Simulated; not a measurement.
# Series on I-4 (COD entry) Al2CdS4, by atoms in the cell

Do the results settle as the cell grows, and how fast does the cost rise?

Computed with an electronic-structure code: Kohn-Sham DFT, LDA, PAW (set soft_2). Every run is a single point, with the atoms held where the recipe put them (cutoff of the plane-wave runs 420 eV, fermi-dirac smearing of 0.05 eV).

First member: I-4 (COD entry) Al2CdS4 (cell 5.564, 5.564, 10.32, 90, 90, 90), 2 x 2 x 1 conventional cells; every coordinate displaced by a Gaussian of 0.08 Å.

Last member: I-4 (COD entry) Al2CdS4 (cell 5.564, 5.564, 10.32, 90, 90, 90), 2 x 2 x 3 conventional cells; every coordinate displaced by a Gaussian of 0.08 Å.

The members:

```
atoms in the cell  reduced formula  atoms  valence electrons  k-mesh        basis  density (g/cm³)
               56          Al2CdS4     56                400   1×1×1  plane waves             3.06
              112          Al2CdS4    112                800   1×1×1  plane waves             3.06
              168          Al2CdS4    168               1200   1×1×1  plane waves             3.06
```

The input of the first member, without its atom lines; other members have their own cell and atoms, and may differ in mesh, basis and outputs:

```yaml
crystal:
  lattice:
    - [11.128, 0.0, 0.0]
    - [0.0, 11.128, 0.0]
    - [0.0, 0.0, 10.32]
  atoms:
    [... 56 lines ...]
kpoints:
  mp_grid: { grid: [1, 1, 1] }
hamiltonian:
  xc: lda
scf:
  occupations: { method: fermi_dirac, width: 0.05 }
output:
  forces: true
  stress: true
  populations: true
  dos:
    method: { smearing: { sigma: 0.08 } }
    de: 0.1
    projected: { site_lists: { Al: [Al], Cd: [Cd], S: [S] } }
  eigenvalues: true
  write_density: true
  write_potential: true
  volumetric_format: npy
```

Q: What do these runs give, and what do they cost?

Results; charges are mean Löwdin charges in e:

```
atoms in the cell  energy less the largest cell's (meV/atom)  pressure (GPa)  r.m.s. force (eV/Å)  gap (eV)  q(Cd)  q(Al)   q(S)
               56                                       23.0           -3.25                 1.07                1.92  +1.33  +0.54  -0.49
              112                                       -2.8           -3.13                 1.06                1.87  +1.32  +0.53  -0.49
              168                                        0.0           -2.92                 1.07                1.83  +1.33  +0.54  -0.49
```

The gap is that between the highest filled and lowest empty Kohn-Sham level on the run's k-points, and local or semilocal functionals tend to put gaps under measured ones. The projection misses up to 0.065 e an atom, so the charges add up to more than the cell's charge.

Bonds in each cell, which the recipe sets and DFT didn't move; cutoffs follow each cell's own g(r) within set bounds (mean length in Å, and neighbours of the second kind about the first):

```
atoms in the cell  Al-S length  Al-S count  Cd-S length  Cd-S count
               56        2.363        4.00        2.424        4.00
              112        2.355        4.00        2.425        4.00
              168        2.355        4.00        2.417        4.00
```

Cost on 8 threads of Intel Xeon Platinum 8488C (Sapphire Rapids), shared host:

```
atoms in the cell  atoms              basis  k-mesh  SCF cycles   time  host memory (GiB)  Δ force from the first basis (meV/Å)
               56     56        plane waves   1×1×1           8  5.2 s                1.3                                     -
               56     56  support functions   1×1×1          11   25 s                2.5                                  0.19
              112    112        plane waves   1×1×1           8   20 s                3.4                                     -
              112    112  support functions   1×1×1          11   48 s                4.5                                  0.27
              168    168        plane waves   1×1×1           9   50 s                6.3                                     -
              168    168  support functions   1×1×1          11   84 s                6.1                                  0.29
```

Times include the outputs that each run asked for, on hosts shared with other jobs.

**Reading.** The energy per atom of the smallest cell lies 23.0 meV above that of the largest; what changes from cell to cell is the k-sampling and the random displacements. The two largest cells differ by 2.8 meV/atom. The gap goes steadily from 1.92 eV at 56 to 1.83 eV at 168 atoms; some meshes are coarse and needn't hold the band edges. The pressure goes steadily from -3.3 GPa at 56 to -2.9 GPa at 168 atoms. Support functions take 4.8 times the wall time of plane waves at 56 atoms and 1.7 times at 168 (the times hold unlike extra outputs; shared hosts, so rough). Along some axis the sampled length (cell times mesh) is the same in the first and the last member, so the sampling there doesn't improve.

**Limits.** The random displacements of the recipe add to the forces of every member.

[Logs are printed without paths, hosts, clocks, repeated set-up lines and the standing remarks that a program may print on its own settings, such as how far it seeks lower states.]

[Hosts, paths, dates, database ids (printed as entryN), source tags and the programs' standing remarks are cut or masked in the printed files.]
